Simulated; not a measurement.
# H_i (6-fold void) (+1) in a 96-atom cell of LaNbO4 (I4_1/a), part 2 of 2

One charge state (+1) of a hydrogen interstitial in LaNbO4 (I4_1/a), run in a cell of 96 host atoms with 1 H put in.

Plane-wave PAW DFT, LDA; relaxation and single points of a defect supercell at fixed charge in a uniform background.

So far. Step 2 (Geometry, LDA): Among the atoms that came to bonding distance: O84–H97 1.00 Å (from 2.16).

### Step 3. Levels and charges at this geometry

Level of this step: plane-wave PAW DFT, LDA; single point of a charged defect supercell on the structure relaxed with LDA.

This run also reports how far each state near the gap is spread.

File qp1.point/input.yaml:

```yaml
crystal:
  checkpoint: "../qp1.relax_smeared.run"
  host: checkpoint
total_charge: 1
basis:
  ecutwfc: 420
  xc_grid: 2
hamiltonian:
  xc: lda
kpoints:
  mp_grid: { grid: [1, 1, 1] }
scf:
  occupations: { method: fermi_dirac, width: 0.01 }
  max_iter: 60
output:
  forces: true
  eigenvalues: true
  charged_corrections:
    epsilon: [4.92, 4.92, 4.71]
    static_epsilon: [22.11, 22.11, 14.73]
    defect_position: [0.75, 0.75, 0.784744]
  eigenstates: { localisation: true }
  populations: true
  band_densities: [{ bands: [v1, v1] }, { bands: [c1, c1] }]
  write_density: true
  write_potential: true
  volumetric_format: npy
  elf: true
checkpoint:
  write: "../qp1.point.run"
  compress: false
  write_wavefunctions: false
  write_every: 100000
```

On the command line:

```console
> dft run input.yaml --threads 4 --pin off --max-ram 7536MiB --backend cpu --events-out ev --progress --plain --runs-dir out
```

Numbers of over 12 decimals in the logs are rounded to 6 here.

Log:

```text
[...]
crystal.checkpoint: the structure is that of <dir>, a `relax` run, at its step 34: its result, under lda at a charge of 1 e; 97 atoms read, 0 with a starting moment; no density is read with it (checkpoint.read); crystal.structure_sha256 for this input is
La: projections on atomic orbitals take those of the free atom [Kr 4d10] 4f0 5s2 5p6 5d1 6s2, of charge +0.00 (hamiltonian.pseudopotentials.projection_atoms); the dataset's partial waves leave at most 1.9e-5 of an orbital's norm unspanned inside its sphere
[...]
Crystal: 97 atoms, lattice volume = 1284.243 Å³
Basis set: ecut = 420 eV, 25065 PW (Γ), exchange–correlation on 144×144×160 points (8 copies of the dense FFT grid, shifted against one another)
Bands: 481, of which v1, the nominal top of the filled ones, is band 384 counted from 1 (383 counted from 0)
Symmetry: 1 space group operations
[...]
k-points: 1
[...]
SCF iter   1: F=—  HF=-204010.150000 eV  |F-HF|=—  |Δ(HF+E_count)|=         —  Δρ=1.62e-2  dr2=3.31e0  ethr=1.77e-3  ⟨swp⟩=6.0  Hψ=1944  notcnv=0  defer=63
[...]
SCF iter  11: F=-204009.414908 eV  HF=-204009.414908 eV  |F-HF|=1.28e-9  |Δ(HF+E_count)|=   2.68e-8  Δρ=7.51e-7  dr2=6.53e-9  ethr=1.30e-11  ⟨swp⟩=8.0  Hψ=2977  notcnv=0
SCF 1 converged in 11 iterations: F = -204009.414908 eV  dr2 = 6.53e-9
[...]
SCF converged after 11 iterations
Free energy (F): -204009.414908 eV
[...]
Internal energy: -204009.414908 eV  (E = F + TS)
E sigma→0 (E₀):  -204009.414908 eV
Fermi energy:    10.961693 eV
[...]
--- Forces (eV/Å), atoms counted from 1 ---
  atom   1  La     0.00028490     0.00028038     0.00093901
  atom   2  La     0.00011620    -0.00032577     0.00123583
  [... 49 atoms left out ...]
  atom  52  La    -0.00013727     0.00289595     0.00099214
  [... 25 atoms left out ...]
  atom  78  Nb    -0.00064140     0.00125395     0.00189142
  atom  79  Nb    -0.00238511    -0.00105209    -0.00120237
  [... 2 atoms left out ...]
  atom  82  O     -0.00040347    -0.00133291     0.00011184
  [... 1 atom left out ...]
  atom  84  O     -0.00470586    -0.00386784     0.00200298
  atom  85  O     -0.00015867    -0.00118177    -0.00213762
  [... 1 atom left out ...]
  atom  87  O      0.00113782     0.00077937    -0.00070322
  [... 1 atom left out ...]
  atom  89  O      0.00101145     0.00174760     0.00047012
  [... 6 atoms left out ...]
  atom  96  O      0.00104243    -0.00056350    -0.00018192
  atom  97  H      0.00463999     0.00481075    -0.00246093
  max |Σ_I F_I| component: 1.01e-5 eV/Å
[...]
F Makov-Payne    = n/a  (the rows are of the electrons' constant alone; dft place-levels tells what screens the charge)
[...]
--- Band table (eV) ---
[...]
--- Löwdin populations: 97 sites ---
  site symbol       q [e]
     0     La     10.1207
     1     La     10.1309
  [... 49 atoms left out ...]
    51     La     10.0975
  [... 25 atoms left out ...]
    77     Nb     11.5452
    78     Nb     11.5338
  [... 2 atoms left out ...]
    81      O      6.5373
  [... 1 atom left out ...]
    83      O      6.5751
    84      O      6.5538
  [... 1 atom left out ...]
    86      O      6.5357
  [... 1 atom left out ...]
    88      O      6.5135
  [... 6 atoms left out ...]
    95      O      6.5032
    96      H      0.6246
  spilling = 0.003892 (of n_electrons = 768.000000)
--- Band densities, each state counted as filled ---
  window                                       electrons  max residual (eV)  cut levels
  bands: [v1, v1]                               2.000000             1.5e-9           0
  bands: [c1, c1]                               2.000000             1.7e-4           0
```

Run time: 18 s. Hardware: 4 threads of Intel Xeon 6975P-C (Granite Rapids), shared host; peak memory 2 GiB; 65 s of CPU time.

From eigenstates.tsv, first k-point; energies on the run's zero. The participation number counts the atoms that a state is spread over, of 97; bands count from 0.

```
spin  band  energy (eV)  occupation  participation  largest share on  share
both   378        8.976        2.00           48.5               O90   0.04
both   379        8.999        2.00           36.1               O91   0.06
both   380        9.007        2.00           59.4               O62   0.03
both   381        9.020        2.00           56.9               O94   0.03
both   382        9.034        2.00           55.3               O23   0.03
both   383        9.069        2.00           38.8               O23   0.05
both   384       12.854        0.00            4.1              Nb31   0.48
both   385       12.988        0.00            4.6              Nb31   0.45
both   386       13.197        0.00           17.5              Nb30   0.14
both   387       13.213        0.00           22.3              Nb79   0.15
both   388       13.231        0.00           24.6              Nb56   0.14
```

Under LDA at the zone centre alone, the highest filled state is spread over 39 of 97 atoms, and the lowest empty one, 3.79 eV above it, is spread over 4 of 97 atoms.

Valence electrons by atom (Löwdin), nearest atoms first, with the excess over far atoms of the same element, which can also hold differences between inequivalent host sites (the log counts sites from 0):

```
atom  distance from the centre (Å)  electrons  excess
 H97                          0.90      0.625       -
 O84                          1.77      6.575   0.044
 O85                          1.92      6.554   0.022
 O87                          2.10      6.536   0.004
 O82                          2.14      6.537   0.006
 O96                          2.35      6.503  -0.028
 O89                          2.37      6.514  -0.018
Nb78                          2.58     11.545   0.010
```

Smooth density of the highest filled band in the ac plane at fractional y = 0.750, through the centre, with atoms of La and Nb and H within 0.45 Å of it.

Values in units of 1e-3 Å⁻³, 13 rows by 16 columns, each cell a mean:
```
0.0 0.1 0.0 0.2 0.4 0.3 0.2 0.0 0.1 0.0 0.1 0.2 0.1 0.1 0.0 0.0
0.1 0.1 0.1 0.0 0.1 0.3 0.1 0.3 0.4 0.1 0.3 0.5 0.1 0.1 0.2 0.0
0.1 0.0 0.0 0.0 0.0 0.2 0.2 0.3 0.3 0.1 0.1 0.1 0.0 0.1 0.3 0.1
0.2 0.3 1.0 0.2 0.4 2.0 1.7 0.6 1.4 0.3 0.1 0.1 0.0 0.2 0.1 0.2
0.0 0.1 0.7 0.2 0.3 1.3 0.5 0.3 0.1 0.7 0.7 0.0 0.0 0.3 0.2 0.0
0.0 0.1 0.1 0.2 0.2 0.3 0.3 0.2 0.0 0.2 0.5 0.2 0.8 0.4 0.0 0.0
0.1 0.2 0.1 0.2 0.4 0.1 0.1 0.1 0.0 0.0 0.2 0.4 0.7 0.4 0.1 0.1
0.1 0.4 0.2 0.1 0.0 0.1 0.3 0.2 0.0 0.0 0.0 0.1 0.3 0.2 0.1 0.3
0.2 0.1 0.4 0.3 0.1 0.2 0.1 0.6 0.5 0.0 0.0 0.0 0.1 0.2 0.1 0.1
0.4 0.1 0.2 0.1 0.1 0.1 0.2 0.9 0.9 0.4 0.0 0.0 0.0 0.1 0.2 0.4
0.2 0.0 0.0 0.0 0.0 0.2 0.2 1.1 1.0 0.2 0.2 0.1 0.0 0.0 0.1 0.2
0.1 0.5 0.3 0.1 0.0 0.9 1.7 0.2 0.1 0.1 0.2 0.1 0.1 0.1 0.0 0.0
0.1 0.8 0.7 0.2 0.4 0.1 0.2 0.0 0.1 0.2 0.3 0.3 0.6 0.4 0.1 0.0
```
Columns run along a (10.7 Å), rows up along c (11.3 Å). Atoms in or near the plane, at fractional coordinates: La at (0.25, 0.50), La at (0.00, 0.25), Nb at (0.25, 0.99), Nb at (0.02, 0.76), La at (0.75, 0.49), La at (0.50, 0.25), Nb at (0.75, 0.01), Nb at (0.50, 0.75), H at (0.79, 0.72).

Smooth density of the lowest empty band in the ac plane at fractional y = 0.750, through the centre, with atoms of La and Nb and H within 0.45 Å of it.

Values in Å⁻³, 13 rows by 16 columns, each cell a mean:
```
0.01 0.00 0.01 0.01 0.01 0.00 0.00 0.00 0.00 0.00 0.00 0.00 0.00 0.00 0.00 0.00
0.16 0.04 0.00 0.00 0.00 0.00 0.00 0.00 0.00 0.00 0.00 0.00 0.00 0.00 0.00 0.03
0.35 0.14 0.02 0.00 0.00 0.00 0.00 0.00 0.01 0.00 0.00 0.00 0.00 0.00 0.04 0.18
0.41 0.14 0.02 0.00 0.00 0.00 0.00 0.00 0.00 0.00 0.00 0.00 0.01 0.00 0.02 0.15
0.16 0.02 0.00 0.00 0.00 0.00 0.00 0.00 0.00 0.00 0.00 0.00 0.00 0.01 0.00 0.07
0.01 0.00 0.00 0.00 0.00 0.00 0.00 0.00 0.00 0.00 0.00 0.00 0.00 0.00 0.00 0.00
0.00 0.00 0.00 0.01 0.01 0.00 0.00 0.00 0.00 0.00 0.00 0.00 0.00 0.00 0.00 0.00
0.00 0.00 0.00 0.00 0.00 0.00 0.00 0.00 0.00 0.00 0.00 0.00 0.00 0.00 0.00 0.00
0.00 0.00 0.00 0.00 0.00 0.00 0.00 0.00 0.00 0.00 0.00 0.00 0.00 0.00 0.00 0.00
0.00 0.00 0.00 0.00 0.00 0.00 0.00 0.00 0.00 0.00 0.00 0.00 0.00 0.00 0.00 0.00
0.00 0.00 0.00 0.00 0.00 0.00 0.00 0.00 0.00 0.00 0.00 0.00 0.00 0.00 0.00 0.00
0.00 0.00 0.00 0.00 0.00 0.00 0.00 0.00 0.00 0.00 0.00 0.00 0.00 0.00 0.00 0.00
0.00 0.00 0.00 0.01 0.01 0.01 0.00 0.00 0.00 0.00 0.00 0.00 0.00 0.00 0.00 0.00
```
Columns run along a (10.7 Å), rows up along c (11.3 Å). Atoms in or near the plane, at fractional coordinates: La at (0.25, 0.50), La at (0.00, 0.25), Nb at (0.25, 0.99), Nb at (0.02, 0.76), La at (0.75, 0.49), La at (0.50, 0.25), Nb at (0.75, 0.01), Nb at (0.50, 0.75), H at (0.79, 0.72).

ELF in the ac plane at fractional y = 0.750, through the centre, with atoms of La and Nb and H within 0.45 Å of it. It is the smooth field of the valence electrons, not physical close to the nuclei.

Values, 13 rows by 16 columns, each cell a mean:
```
0.03 0.07 0.18 0.59 0.63 0.26 0.06 0.03 0.02 0.06 0.16 0.48 0.53 0.22 0.08 0.03
0.13 0.11 0.16 0.13 0.10 0.08 0.15 0.13 0.07 0.08 0.12 0.12 0.09 0.12 0.07 0.08
0.62 0.44 0.08 0.05 0.02 0.07 0.17 0.50 0.58 0.25 0.07 0.04 0.10 0.12 0.10 0.55
0.61 0.44 0.28 0.13 0.05 0.26 0.26 0.62 0.58 0.40 0.48 0.24 0.68 0.74 0.50 0.47
0.12 0.32 0.43 0.15 0.10 0.36 0.45 0.22 0.21 0.37 0.59 0.25 0.22 0.57 0.65 0.20
0.03 0.07 0.24 0.65 0.69 0.40 0.11 0.06 0.03 0.08 0.24 0.59 0.65 0.36 0.09 0.03
0.02 0.03 0.54 0.58 0.36 0.74 0.10 0.02 0.03 0.05 0.56 0.55 0.37 0.71 0.10 0.06
0.04 0.06 0.15 0.53 0.60 0.27 0.06 0.05 0.06 0.10 0.19 0.62 0.67 0.31 0.13 0.12
0.58 0.27 0.07 0.06 0.06 0.10 0.17 0.53 0.57 0.23 0.06 0.06 0.05 0.05 0.15 0.51
0.36 0.74 0.11 0.02 0.03 0.06 0.58 0.53 0.42 0.69 0.08 0.03 0.02 0.04 0.52 0.60
0.69 0.42 0.13 0.06 0.04 0.10 0.31 0.68 0.69 0.37 0.09 0.05 0.04 0.08 0.24 0.66
0.12 0.43 0.56 0.22 0.17 0.52 0.52 0.18 0.11 0.31 0.35 0.23 0.25 0.31 0.39 0.14
0.08 0.36 0.33 0.58 0.59 0.37 0.45 0.17 0.05 0.23 0.25 0.64 0.60 0.35 0.26 0.10
```
Columns run along a (10.7 Å), rows up along c (11.3 Å). Atoms in or near the plane, at fractional coordinates: La at (0.25, 0.50), La at (0.00, 0.25), Nb at (0.25, 0.99), Nb at (0.02, 0.76), La at (0.75, 0.49), La at (0.50, 0.25), Nb at (0.75, 0.01), Nb at (0.50, 0.75), H at (0.79, 0.72).

From the caveats of place-levels on the LDA run of this state at the zone centre alone, each cut to its opening words:

- charge +1: it parts from the run at its places by a charge that spreads by about 3 Å along one vector (1.8 Å or more is wide), by its potential at epsilon [4.92, 4.92, [...]
- charge +1: its only k-point is the zone centre, where a defect's energies can be off by tenths of an eV or more
- charge +1: its displacements don't fall off away from the defect: farther atoms stand 0.072 Å off the host's places

### Step 4. What came out

| Item | Value |
| --- | --- |
| charge | +1 |
| total moment | none, the run has no spin polarisation |
| energy gained in the first finished relaxation of this state as set up | 4.01 eV, from the start as set up |
| largest displacement from the places given at the start | 0.90 Å |
| neighbours of H97 | O 1.00, O 1.93, O 2.42, Nb 2.48, La 2.58, O 2.60, O 2.64 Å |
| highest filled state at the first k-point | spread over 39 of 97 atoms |
| lowest empty state at the first k-point | 3.79 eV above it, spread over 4 of 97 atoms |

At charge +1 the cell relaxes by 4.01 eV from its start (a figure that depends in part on that start) in its first finished relaxation; after the last one (LDA) atoms stand up to 0.90 Å from the places given at the start; at the first k-point the highest filled state is spread over 39 of 97 atoms and the lowest empty one lies 3.79 eV above it. place-levels (LDA) holds charge +1 at 0 μB. The energy fell by 4.011 eV from the randomly displaced start; against the sites as typed, H97 ends farthest off, by 0.90 Å, once the mean shift is taken out. H97 ends 0.90 Å from where it was put, so the defect's name tells the start alone. Against a neutral run at the same places, place-levels reads the difference in charge as wide (3.02 Å where it is widest against the cell, wide from 1.85 Å); the carrier so read can be that of either run. Keep in mind: sampling at the zone centre alone can move energies of charged and open-shell states by tenths of an eV or more in cells of this size; LDA makes the gap too small and tends to spread out bound carriers; spin–orbit coupling, which can matter with heavy atoms, is left out.

[Logs are printed without paths, hosts, clocks, repeated set-up lines and the standing remarks that a program may print on its own settings, such as how far it seeks lower states.]

[Hosts, paths, dates, database ids (printed as entryN), source tags and the programs' standing remarks are cut or masked in the printed files.]

[A defect's name tells the site on which it was built; relaxed atoms can leave that site.]

[For some hosts the program warned that the k-mesh of the response run may be too coarse for force constants and the static dielectric constant; such warnings are not shown here.]
